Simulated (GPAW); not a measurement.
The K K edge of atom 1 in KPF6 (R-3), with 6 F at 2.82 Å and 6 F at 2.87 Å (distorted cuboctahedral, site symmetry -3), was computed in 2 ways: full core hole (charged cell) and no core hole. Program and functional: GPAW, LDA, Gaussian full width 0.9 eV up to 4 eV, rising linearly to 3.5 eV at 25 eV; cells of 8 and 16 atoms (the run without a hole in the smaller).

Each run is counted from its own lowest empty level or Fermi level and scaled to a mean of 1 over its first 20 eV.

```csv
E (eV),run 1,run 2
-2.00,0.00,0.00
-1.25,0.00,0.00
-0.50,0.00,0.00
0.25,0.02,0.02
1.00,0.11,0.06
1.75,0.24,0.15
2.50,0.05,0.50
3.25,0.20,0.42
4.00,0.82,1.69
4.75,1.01,3.74
5.50,0.84,2.11
6.25,1.41,1.64
7.00,1.80,2.10
7.75,2.17,2.00
8.50,1.92,1.45
9.25,1.79,1.24
10.00,2.05,1.14
10.75,1.56,0.82
11.50,1.10,0.66
12.25,1.11,0.70
13.00,1.21,0.74
13.75,1.22,0.75
14.50,1.08,0.75
15.25,0.91,0.71
16.00,0.82,0.63
16.75,0.77,0.57
17.50,0.70,0.54
18.25,0.63,0.52
19.00,0.58,0.51
19.75,0.54,0.50
20.50,0.50,0.50
21.25,0.48,0.51
22.00,0.46,0.54
22.75,0.47,0.59
23.50,0.51,0.68
24.25,0.60,0.81
25.00,0.71,0.95
25.75,0.83,1.10
26.50,0.95,1.23
27.25,1.05,1.33
28.00,1.14,1.38
28.75,1.20,1.39
29.50,1.23,1.36
30.25,1.23,1.31
31.00,1.22,1.26
```

Which run is which?

Run 1: no core hole (area from −2 to 6 eV 2.6, main maxima 1.6 eV (0.24), 4.5 eV (1.05), 7.9 eV (2.19), 9.9 eV (2.05) and 13.4 eV (1.23)). Run 2: full core hole (charged cell) (area from −2 to 6 eV 6.7, main maxima 2.7 eV (0.54), 4.7 eV (3.76), 7.3 eV (2.17), 14.2 eV (0.75) and 28.5 eV (1.39)). With each curve scaled to its own mean, the area from −2 to 6 eV with the hole is 6.7 against 2.6, and the centre of weight from −1 to 20 eV moves by -1.6 eV: the hole pulls the absorber's empty states down.

Measured cost of the runs behind these results (GPAW, LDA, KPF6, cutoff 500 eV), all on 4 MPI ranks of Intel Xeon Platinum 8488C (Sapphire Rapids), shared host:

| run | atoms | k-mesh | spectrum's k-mesh | empty bands | core hole | wall time |
| --- | --- | --- | --- | --- | --- | --- |
| SCF | 8 | 6×6×6 | – | – | – | 33 s |
| core-level spectrum | 8 | 6×6×6 | 5×5×5 | 64 | – | 63 s |
| core-level spectrum | 16 | 3×3×3 | 4×4×4 | 124 | FCH | 2.5 min |

[Banner, clock and machine lines of the logs are left out without a mark of their own.]

[Logs are printed without paths, hosts, clocks, repeated set-up lines and the standing remarks that a program may print on its own settings, such as how far it seeks lower states.]

[Hosts, paths, dates, database ids (printed as entryN), source tags and the programs' standing remarks are cut or masked in the printed files.]

[Lists of maxima count a maximum above −3 eV only where it reaches 4 % of the highest in the window and stands out from its surroundings by 2 % of it (1.5 % where it reaches 55 %); shoulders and weaker maxima are passed over, and of the rest the first, up to two pre-edge ones and the few strongest are named.]
